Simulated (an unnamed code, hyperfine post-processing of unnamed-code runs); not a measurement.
# Fermi-contact shifts in CaCoSi2O6 (Pyroxene-ideal), part 2 of 2

How far does Co shift the 29Si, 17O and 43Ca resonances of CaCoSi2O6 (Pyroxene-ideal) at 298 K?

DFT, PBEsol+U, plane-wave PAW, default files, collinear spin, scalar-relativistic.

So far. Step 2 (All moments parallel): Spin density in the ab plane of the conventional cell at fractional z = 0.234, with atoms of Co and Ca and Si within 0.2 Å of it.

## Step 3: Reversing single moments

Above the ordering point the moments are not free: their couplings set the Weiss constant, which scales every shift. Reversing one ion measures these couplings, and shows at once how much of each shift that ion sends.

Input file input.yaml:

```yaml
crystal:
  lattice:
    - [4.8925, -4.55, 0.0]
    - [4.8925, 4.55, 0.0]
    - [-1.6671186648, 0.0, 4.9824924845]
  atoms:
    - { symbol: Co, position: [0.9063808298, 0.0936191702, 0.25], spin: -2.6 }
    - { symbol: Co, position: [0.0936191702, 0.9063808298, 0.75], spin: 2.6 }
    - { symbol: Ca, position: [0.2900905855, 0.7099094145, 0.25] }
    - { symbol: Ca, position: [0.7099094145, 0.2900905855, 0.75] }
    - { symbol: Si, position: [0.3805504487, 0.1971600731, 0.2343593641] }
    - { symbol: Si, position: [0.8028399269, 0.6194495513, 0.2656406359] }
    - { symbol: Si, position: [0.6194495513, 0.8028399269, 0.7656406359] }
    - { symbol: Si, position: [0.1971600731, 0.3805504487, 0.7343593641] }
    - { symbol: O, position: [0.364852725, 0.34450832, 0.0142886916] }
    - { symbol: O, position: [0.65549168, 0.635147275, 0.4857113084] }
    - { symbol: O, position: [0.635147275, 0.65549168, 0.9857113084] }
    - { symbol: O, position: [0.34450832, 0.364852725, 0.5142886916] }
    - { symbol: O, position: [0.6100627547, 0.1091843777, 0.3148679221] }
    - { symbol: O, position: [0.8908156223, 0.3899372453, 0.1851320779] }
    - { symbol: O, position: [0.3899372453, 0.8908156223, 0.6851320779] }
    - { symbol: O, position: [0.1091843777, 0.6100627547, 0.8148679221] }
    - { symbol: O, position: [0.2017981713, 0.029063229, 0.1480261068] }
    - { symbol: O, position: [0.970936771, 0.7982018287, 0.3519738932] }
    - { symbol: O, position: [0.7982018287, 0.970936771, 0.8519738932] }
    - { symbol: O, position: [0.029063229, 0.2017981713, 0.6480261068] }
magnetization:
  spin_polarized: true
kpoints:
  mp_grid: { grid: [4, 4, 5] }
scf:
  lower_state_search: "off"
  occupations: { method: fermi_dirac, width: 0.02 }
hamiltonian:
  xc: pbesol
  hubbard: [{ species: Co, l: d, u_eff: 3.3 }]
output:
  efg:
    contact_densities: true
    quadrupole_moments_barn: { Co: 0.42, Ca: -0.0408, O: -0.02558 }
  forces: false
```

Command:

```
dft run input.yaml --threads 4 --pin off --max-ram 8192MiB --backend cpu --events-out ev --progress --plain --runs-dir out
```

Numbers of over 12 decimals in the logs are rounded to 6 here.

Log:

```text
[a pick of lines, long numbers rounded; other set-up, energy and force rows are left out]
[...]
atom   1  Co V_zz =   +12.935528   η = 0.3015   by run symmetry: allowed   C_q = +131.3675 MHz
[...]
atom   2  Co V_zz =   +12.935807   η = 0.3015   by run symmetry: allowed   C_q = +131.3703 MHz
[...]
atom   3  Ca V_zz =    +4.877351   η = 0.7698   by run symmetry: allowed   C_q = -4.8117 MHz
[...]
atom   4  Ca V_zz =    +4.877346   η = 0.7698   by run symmetry: allowed   C_q = -4.8117 MHz
[...]
atom   5  Si V_zz =    -3.904854   η = 0.6696   by run symmetry: allowed
[...]
atom   6  Si V_zz =    -3.904854   η = 0.6696   by run symmetry: allowed
[...]
atom   7  Si V_zz =    -3.904860   η = 0.6696   by run symmetry: allowed
[...]
atom   8  Si V_zz =    -3.904860   η = 0.6696   by run symmetry: allowed
[...]
atom   9  O  V_zz =    +7.835262   η = 0.1217   by run symmetry: allowed   C_q = -4.8463 MHz
[...]
atom  10  O  V_zz =    +7.835262   η = 0.1217   by run symmetry: allowed   C_q = -4.8463 MHz
[...]
atom  11  O  V_zz =    +7.835258   η = 0.1217   by run symmetry: allowed   C_q = -4.8463 MHz
[...]
atom  12  O  V_zz =    +7.835258   η = 0.1217   by run symmetry: allowed   C_q = -4.8463 MHz
[...]
atom  13  O  V_zz =    +5.736565   η = 0.0417   by run symmetry: allowed   C_q = -3.5482 MHz
[...]
atom  14  O  V_zz =    +5.736565   η = 0.0417   by run symmetry: allowed   C_q = -3.5482 MHz
[...]
atom  15  O  V_zz =    +5.736577   η = 0.0417   by run symmetry: allowed   C_q = -3.5482 MHz
[...]
atom  16  O  V_zz =    +5.736577   η = 0.0417   by run symmetry: allowed   C_q = -3.5482 MHz
[...]
atom  17  O  V_zz =    +4.727896   η = 0.5666   by run symmetry: allowed   C_q = -2.9243 MHz
[...]
atom  18  O  V_zz =    +4.727896   η = 0.5666   by run symmetry: allowed   C_q = -2.9243 MHz
[...]
atom  19  O  V_zz =    +4.727901   η = 0.5666   by run symmetry: allowed   C_q = -2.9243 MHz
[...]
atom  20  O  V_zz =    +4.727901   η = 0.5666   by run symmetry: allowed   C_q = -2.9243 MHz
[...]
Occupation matrices written to <dir>
```

Elapsed: 1.7 min, on 4 threads of Intel Xeon at 2.80GHz (Skylake/Cascade Lake), shared host; peak memory 1.5 GiB; 6.6 min of CPU time.

The parallel state has -23007.5027 eV at zero smearing. Each flip reverses one ion with all its periodic images. It gives an energy and, by half the change of the contact field, the share of that set of ions in each shift at 298 K (ppm; atoms of one site can get unlike shares):

```csv
atom reversed,energy (eV),change (meV),Si,O(1),O(2),O(3),Ca
Co1,-23007.4963,6.4,1450 / 4610,382 / 402,203 / 16800,12700 / 13500,-212 / -130
```

In mean-field theory Θ = ΔE (S + 1) / (6 S k_B): Θ = 21 K. Couplings between an ion and its own images are missing, but in this cell they lie beyond the nearest magnetic neighbours. Θ = 0 is used for the shifts.

## Step 4: Other levels of theory

Spin transfer to the ligands hangs on how far the functional delocalises the open shell, so other levels show how much the fields depend on it.

Contact fields (T) with all moments parallel; times on 4 threads of Intel Xeon at 2.80GHz (Skylake/Cascade Lake), shared host. Each level takes the cutoff that its files ask for.

```csv
level,moment (μB),time,Si,O(1),O(2),O(3),Ca
PBEsol +U Co 3.3 eV,6.00,76 s,1.61,0.209,4.53,6.97,-0.0908
r2SCAN +U Co 2.5 eV,6.00,2.2 min,1.42,0.172,4.53,7.12,-0.142
r2SCAN,6.00,2.2 min,1.56,0.196,5.17,8.02,-0.153
```

## Step 5: Scaling to the paramagnet

The shift is δ = B · g μB (S + 1) / (3 k_B (T − Θ)) with g = 2; at 298 K and Θ = 0 K one tesla gives 3757 ppm. The anisotropy is a sum over point dipoles on the Co ions, scaled alike; on atoms bound to Co, spin in their own p shell adds an anisotropy that this leaves out.

```csv
site,nucleus,δ_iso (ppm),with the calculated Θ,reduced anisotropy (ppm),asymmetry
Si,29Si,6060,6510,926,0.47
O(1),17O,784,842,-426,0.89
O(2),17O,17000,18300,2580,0.22
O(3),17O,26200,28100,-2380,0.51
Ca,43Ca,-341,-367,-619,0.07
```

The reduced anisotropy is δ_zz − δ_iso, with zz the principal value farthest from δ_iso. The Weiss constant adds its own doubt: exchange couplings from semilocal functionals with a U can miss even their sign, and a Θ lower by 100 K would lower every shift by 25 %.

29Si MAS at 9.4 T (79.6 MHz), 60 kHz, 298 K; contact and dipolar shift alone, no orbital or quadrupolar part; lines under 1.5 % of the strongest are left out. Lines of the NMR spectrum (strongest = 100):

```csv
position (ppm),label,intensity
5306.1,Si -1,13
6060.1,Si centre,100
6814.1,Si +1,10
7568.1,Si +2,2.6
```

## Step 6: A run that failed

One trial run was spoilt on purpose (mixing far too weak).

Changes to input.yaml since step 3:

```diff
@@ -6,4 +6,4 @@
   atoms:
-    - { symbol: Co, position: [0.9063808298, 0.0936191702, 0.25], spin: -2.6 }
-    - { symbol: Co, position: [0.0936191702, 0.9063808298, 0.75], spin: 2.6 }
+    - { symbol: Co, position: [0.9063808298, 0.0936191702, 0.25], spin: 3.0 }
+    - { symbol: Co, position: [0.0936191702, 0.9063808298, 0.75], spin: 3.0 }
     - { symbol: Ca, position: [0.2900905855, 0.7099094145, 0.25] }
@@ -33,2 +33,4 @@
   occupations: { method: fermi_dirac, width: 0.02 }
+  mixing: { algorithm: anderson, beta: 0.005, ndim: 1 }
+  max_iter: 50
 hamiltonian:
@@ -40,2 +42,2 @@
     quadrupole_moments_barn: { Co: 0.42, Ca: -0.0408, O: -0.02558 }
-  forces: false
+  forces: true
```

Log:

```text
Co: projections on atomic orbitals take those of the free atom [Ne] 3s2 3p6 3d7 4s2, of charge +0.00 (hamiltonian.pseudopotentials.projection_atoms); the dataset's partial waves leave at most 1.4e-6 of an orbital's norm unspanned inside its sphere
Ca: projections on atomic orbitals take those of the free atom [Ne] 3s2 3p6 4s2, of charge +0.00 (hamiltonian.pseudopotentials.projection_atoms); the dataset's partial waves leave at most 2.9e-7 of an orbital's norm unspanned inside its sphere
Si: projections on atomic orbitals take those of the free atom [Ne] 3s2 3p2, of charge +0.00 (hamiltonian.pseudopotentials.projection_atoms); the dataset's partial waves leave at most 6.1e-8 of an orbital's norm unspanned inside its sphere
O: projections on atomic orbitals take those of the free atom [He] 2s2 2p4, of charge +0.00 (hamiltonian.pseudopotentials.projection_atoms); the dataset's partial waves leave at most 1.9e-8 of an orbital's norm unspanned inside its sphere
Engine: dft, x86_64-unknown-linux-gnu
Pseudopotentials: kind: paw
[...]
SCF iter  33: F=—  HF=-23013.746627 eV  |F-HF|=—  |Δ(HF+E_count)|=   1.78e-1  Δρ=9.53e-2 (↑5.28e-2 ↓9.53e-2)  dr2=6.17e1  dr2_m=1.41e0  M=4.711 μB ∫|m|=4.786 μB  ethr=7.04e-7  ⟨swp⟩=1.0  Hψ=13641  notcnv=0
Mixer restart at iter 33: flushing history
iteration 33: the SCF's residuals had fallen too slowly under its mixing. It goes on by minimising its free energy, and can end on another state than longer mixing would; under `scf.algorithm: density_mixing` no SCF does so, but by `scf.convergence.dm_fallback`
SCF iter  34: F=—  HF=-23013.022424 eV  |F-HF|=—  |Δ(HF+E_count)|=   7.24e-1  Δρ=4.88e-2 (↑4.67e-2 ↓4.88e-2)  dr2=1.89e1  dr2_m=8.49e-2  M=6.000 μB ∫|m|=6.074 μB  ethr=7.04e-7  ⟨swp⟩=8.9  Hψ=55788  notcnv=0
SCF iter  35: F=—  HF=-23007.827162 eV  |F-HF|=—  |Δ(HF+E_count)|=    5.20e0  Δρ=1.72e-2 (↑1.49e-2 ↓1.72e-2)  dr2=1.59e0  dr2_m=1.31e-2  M=6.000 μB ∫|m|=6.042 μB  ethr=7.04e-7  ⟨swp⟩=11.6  Hψ=46812  notcnv=0
SCF iter  36: F=—  HF=-23007.379822 eV  |F-HF|=—  |Δ(HF+E_count)|=   4.47e-1  Δρ=1.81e-3 (↑9.45e-4 ↓1.81e-3)  dr2=8.75e-3  dr2_m=1.29e-3  M=6.000 μB ∫|m|=6.056 μB  ethr=7.04e-7  ⟨swp⟩=9.1  Hψ=36624  notcnv=0
SCF iter  37: F=—  HF=-23007.497642 eV  |F-HF|=—  |Δ(HF+E_count)|=   1.18e-1  Δρ=1.05e-3 (↑1.05e-3 ↓5.87e-4)  dr2=1.98e-3  dr2_m=4.33e-4  M=6.000 μB ∫|m|=6.064 μB  ethr=7.04e-7  ⟨swp⟩=7.9  Hψ=33988  notcnv=0
```

Elapsed: 4.3 min, on 4 threads; peak memory 3.2 GiB.

It was cut off at its time limit. It gives no fields.

## Step 7: Results

```
spin of Co                                   : 1.50
Weiss constant, mean field (rough, not used) : 21 K
29Si contact shift at 298 K, Θ = 0 K         : 6060 ppm
17O contact shift at 298 K, Θ = 0 K          : 784, 17000, 26200 ppm
43Ca contact shift at 298 K, Θ = 0 K         : -341 ppm
```

**Reading.** At 298 K the Co moments shift 29Si on Si by 6060 ppm, 17O on O(1) by 784 ppm, 17O on O(2) by 17000 ppm, 17O on O(3) by 26200 ppm and 43Ca on Ca by -341 ppm, scaled with a pure Curie law. No measured Weiss constant is at hand, and the one from single flips is too rough to scale with, so the shifts are given for a pure Curie law; each 30 K of Θ would move them by about 10 %. The calculated Θ of 21 K would multiply them by 1.07. Over the levels shown that keep the moment, the field at Si runs from 1.42 T (r2SCAN +U Co 2.5 eV) to 1.61 T (PBEsol +U Co 3.3 eV). All this holds only well above the ordering temperature and the strongest exchange, neither of which is computed. The orbital (chemical) shift and the pseudocontact shift from g anisotropy are not included. The moment is taken as spin only; Co in this state can carry an orbital part, which raises the real effective moment. For anions bound to the magnetic ion the point-dipole anisotropy lacks the spin in their own p orbitals, and their lines are broad and relax fast. The dipole sum is for a spherical crystallite; bulk susceptibility, which broadens real lines, and quadrupolar couplings are left out.

[Logs are printed without paths, hosts, clocks, repeated set-up lines and the standing remarks that a program may print on its own settings, such as how far it seeks lower states.]

[Hosts, paths, dates, database ids (printed as entryN), source tags and the programs' standing remarks are cut or masked in the printed files.]
